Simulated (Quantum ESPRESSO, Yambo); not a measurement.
AlN (F-43m), treated twice.

The structure is cubic, space group F-43m (No. 216). Conventional cell: a = 4.368 Å, b = 4.368 Å, c = 4.368 Å, α = 90.00°, β = 90.00°, γ = 90.00°. Al has 4 N at 1.89 Å nearest. Nearest to N lie 4 Al at 1.89 Å. Farther neighbours and most contacts between anions are not listed.

```
Al N
1.0
     0.00000    2.18399    2.18399
     2.18399    0.00000    2.18399
     2.18399    2.18399    0.00000
Al N
1 1
Cartesian
  0.0000 0.0000 0.0000
  3.2760 3.2760 3.2760
```

The cell and positions are those that the Materials Project relaxed with its own functionals (PBE, PBE+U or r2SCAN), kept fixed. This is not the form that AlN usually takes at ambient conditions.

The first (Yambo, G0W0 on PBE, norm-conserving files, 8×8×8 mesh, 104 bands, screening to 231.3 eV, Godby-Needs plasmon pole) moved the gap on the mesh from 3.32 eV to 4.54 eV.

**Question.** What gap does the second give (Yambo, one-shot Hartree-Fock on PBE, norm-conserving files, 8×8×8 mesh, 104 bands, static)?

11.42 eV, that is +6.88 eV from the first. Without screening, exchange opens the gap far too much.

Measured cost of this study's runs, whether or not they are used above (AlN, 2 atoms, k-mesh 8×8×8, cutoff 72 Ry), all on 8 MPI ranks of Arm Neoverse V1, shared host:

| program | run | level | bands | screening cutoff | frequencies | wall time |
| --- | --- | --- | --- | --- | --- | --- |
| Quantum ESPRESSO's pw.x | SCF | PBE | – | – | – | 1.7 s |
| Quantum ESPRESSO's pw.x | states at fixed density | PBE | 249 | – | – | 25 s |

Each time is that of one step. Some steps read the files of earlier runs, which need not all be listed here.

[Paths, hosts, dates, memory and timing lines, banners, echoed tables and standing remarks are left out of the program output.]

[Logs are printed without paths, hosts, clocks, repeated set-up lines and the standing remarks that a program may print on its own settings, such as how far it seeks lower states.]

[Runs of the session that timed out or met a known fault of the program may be left out.]

[Hosts, paths, dates, database ids (printed as entryN), source tags and the programs' standing remarks are cut or masked in the printed files.]

[This study's Quantum ESPRESSO runs used version 7.5.]
